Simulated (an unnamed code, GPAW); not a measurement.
# Cost against accuracy in the optics of SnS2 (model structure), part 2 of 2

Settings are changed, step by step, from a base run on SnS2 (model structure). The structure is a model built here, which may or may not match a known phase. The cell is first relaxed with the unnamed code.

GPAW 26.7.0; DFT, revPBE, plane-wave PAW (GPAW data sets), scalar-relativistic, RPA, optical limit.

So far. Step 3 (Ground state): There is a gap, 1.72 eV on this mesh (points off the mesh can give less), so no carriers' term is needed. Step 6 (Scissors of 1.5 eV): The static polarisability goes from 3.08 to 2.39 Å and the strongest peak goes from 5.19 to 6.69 eV.

## Step 7: Broadening, 0.5 eV

The broadening is typed; it stands in for lifetimes and for the finite mesh, and it sets peak heights.

df.py reads:

```python
from gpaw.response.df import DielectricFunction

df = DielectricFunction('full.gpw', frequencies={'type': 'nonlinear', 'domega0': 0.03, 'omega2': 8},
                        ecut=50,
                        eta=0.5,
                        nbands=51,
                        truncation='2D',
                        txt='df.txt')
for direction in ['x']:
    df.get_polarizability(xc='RPA', direction=direction, filename=f'df_{direction}.csv')
```

Run with:

```console
$ OMP_NUM_THREADS=1 python df.py
```

Numbers of over 12 decimals in the logs are rounded to 6 here.

Output:

```text
Using integrator: PointIntegrator
NonLinearFrequencyDescriptor(from 0.000 to 42.001 eV, 442 points)
Nonperiodic BCs:  [False False  True]
Using integrator: PointIntegrator
NonLinearFrequencyDescriptor(from 0.000 to 42.001 eV, 442 points)
Nonperiodic BCs:  [False False  True]

Calculating chi0 body with:
    Ground state adapter containing:
    Number of spins: 1
    Number of kpoints: 576
    Number of irreducible kpoints: 157
    Number of completely occupied states: 13
    Number of partially occupied states: 13

    Linear response parametrization:
    q_c: [0.0, 0.0, 0.0]
[...]
Calculating chi0 optical extensions with:
    Ground state adapter containing:
    Number of spins: 1
    Number of kpoints: 576
    Number of irreducible kpoints: 157
    Number of completely occupied states: 13
    Number of partially occupied states: 13

    Linear response parametrization:
    Number of frequency points: 442
    Planewave cutoff: 50.0
    Number of bands: 51
    Number of planewaves: 177
    Broadening (eta): 0.5
Integrating chi0 head and wings.

Symmetries of q_c:
    Direct symmetries (Uq -> q): 2
    Indirect symmetries (TUq -> q): 2
In total 4 allowed symmetries.

157 groups of equivalent kpoints. 72.743056% reduction.

Integral kind: spectral function wings
```

Numbers from this step:

| Item | Value |
| --- | --- |
| static polarisability along x | 3.041 Å |
| strongest absorbance peak | 5.334 eV |
| peak absorbance | 12.82 % |

The absorbance of the free sheet has structure finer than the step of the table below, so its rows give means over 0.5 eV, whole bins alone (the curve runs from 0 to 15.0 eV). Peaks (eV: height): base run 3.98: 14.2, 5.17: 18.9, 7.04: 14.9, 8.96: 8.77; broadening, 0.5 eV 5.32: 12.8.

The runs together. Table of absorbance of the free sheet by photon energy; means over each step:

```tsv
photon energy (eV)	base run (%)	broadening, 0.5 eV (%)
0.5	0.00560	0.0268
1.0	0.0244	0.114
1.5	0.0774	0.323
2.0	0.431	0.823
2.5	1.47	1.86
3.0	3.78	3.51
3.5	5.07	5.72
4.0	12.0	8.66
4.5	10.7	10.2
5.0	14.9	12.0
5.5	15.0	12.6
6.0	11.9	11.8
6.5	12.2	11.5
7.0	13.5	11.2
7.5	8.76	9.32
8.0	5.77	7.50
8.5	5.60	7.01
9.0	8.24	7.51
9.5	7.90	7.52
10.0	7.66	7.05
10.5	5.75	6.16
11.0	4.75	5.39
11.5	4.61	4.94
12.0	4.24	4.60
12.5	4.05	4.31
13.0	3.79	4.05
13.5	3.40	3.83
14.0	3.57	3.75
14.5	3.53	3.66
```

The static polarisability goes from 3.08 to 3.04 Å and the strongest peak goes from 5.19 to 5.33 eV.

## Step 8: Local-field cutoff, 15 eV

Local fields come from the short-wavelength part of the response; the cutoff sets how many plane waves describe it.

df.py reads:

```python
from gpaw.response.df import DielectricFunction

df = DielectricFunction('full.gpw', frequencies={'type': 'nonlinear', 'domega0': 0.03, 'omega2': 8},
                        ecut=15,
                        eta=0.1,
                        nbands=51,
                        truncation='2D',
                        txt='df.txt')
for direction in ['z']:
    df.get_polarizability(xc='RPA', direction=direction, filename=f'df_{direction}.csv')
```

Run with:

```console
$ OMP_NUM_THREADS=1 python df.py
```

Output:

```text
Using integrator: PointIntegrator
NonLinearFrequencyDescriptor(from 0.000 to 42.001 eV, 442 points)
Nonperiodic BCs:  [False False  True]
Using integrator: PointIntegrator
NonLinearFrequencyDescriptor(from 0.000 to 42.001 eV, 442 points)
Nonperiodic BCs:  [False False  True]

Calculating chi0 body with:
    Ground state adapter containing:
    Number of spins: 1
    Number of kpoints: 576
    Number of irreducible kpoints: 157
    Number of completely occupied states: 13
    Number of partially occupied states: 13

    Linear response parametrization:
    q_c: [0.0, 0.0, 0.0]
[...]
Calculating chi0 optical extensions with:
    Ground state adapter containing:
    Number of spins: 1
    Number of kpoints: 576
    Number of irreducible kpoints: 157
    Number of completely occupied states: 13
    Number of partially occupied states: 13

    Linear response parametrization:
    Number of frequency points: 442
    Planewave cutoff: 15.0
    Number of bands: 51
    Number of planewaves: 29
    Broadening (eta): 0.1
Integrating chi0 head and wings.

Symmetries of q_c:
    Direct symmetries (Uq -> q): 2
    Indirect symmetries (TUq -> q): 2
In total 4 allowed symmetries.

157 groups of equivalent kpoints. 72.743056% reduction.

Integral kind: spectral function wings
```

The local-field cutoff is low, so local fields may not be converged.

The Im polarisability per area has structure finer than the step of the table below, so its rows give means over 0.5 eV, whole bins alone (the curve runs from 0 to 15.0 eV). Peaks (eV: height): base run 9.62: 0.200, 14.40: 0.355; local-field cutoff, 15 eV 9.55: 0.145.

The runs together. The Im polarisability per area by photon energy; means over each step:

```tsv
photon energy (eV)	base run (Å)	local-field cutoff, 15 eV (Å)
0.5	1.7e-4	1.6e-4
1.0	3.5e-4	3.3e-4
1.5	5.5e-4	5.2e-4
2.0	8.2e-4	7.7e-4
2.5	0.00139	0.00128
3.0	0.00534	0.00452
3.5	0.0112	0.00846
4.0	0.00948	0.00849
4.5	0.00852	0.00733
5.0	0.00788	0.00677
5.5	0.0239	0.0184
6.0	0.0325	0.0225
6.5	0.0284	0.0201
7.0	0.0397	0.0313
7.5	0.0561	0.0520
8.0	0.0846	0.0834
8.5	0.114	0.111
9.0	0.132	0.122
9.5	0.173	0.131
10.0	0.128	0.0885
10.5	0.111	0.0839
11.0	0.119	0.0998
11.5	0.135	0.109
12.0	0.124	0.0982
12.5	0.153	0.127
13.0	0.189	0.160
13.5	0.215	0.190
14.0	0.298	0.242
14.5	0.351	0.259
```

## Step 9: The ladder

Missteps, static runs and runs along another axis are left out of this table.

The series side by side:

```tsv
no.	run	static polarisability along x (Å)	strongest absorbance peak (eV)
1	dielectric function, RPA	3.077	5.190
2	scissors of 1.5 eV	2.390	6.694
3	broadening, 0.5 eV	3.041	5.334
```

## Step 10: Results

- static polarisability along x: 3.08 Å
- strongest absorbance peak: 5.19 eV
- peak absorbance: 19.0 %

**Reading.** The static polarisability moves most in “scissors of 1.5 eV” (-22 %) and “broadening, 0.5 eV” (-1 %). In the base run the highest peak of the absorbance is 19.0 % of normally incident light, at 5.19 eV (E ∥ x, up to 15 eV). Across the runs of step 9 the static polarisability along x runs from 2.39 Å (scissors of 1.5 eV) to 3.08 Å (dielectric function, RPA). Excitons and phonon-assisted transitions are missing; revPBE gaps are as a rule too small, which pulls the onset down and the polarisability up. Spin-orbit coupling is left out although heavy atoms are present. The sum runs over mesh points, so small or evenly spaced maxima can still be ripples of the mesh. GPAW gives the polarisability directly, with the Coulomb interaction cut off across the sheet.

[Machine, clock and banner lines and Python warnings are left out of the logs.]

[Logs are printed without paths, hosts, clocks, repeated set-up lines and the standing remarks that a program may print on its own settings, such as how far it seeks lower states.]

[Hosts, paths, dates, database ids (printed as entryN), source tags and the programs' standing remarks are cut or masked in the printed files.]
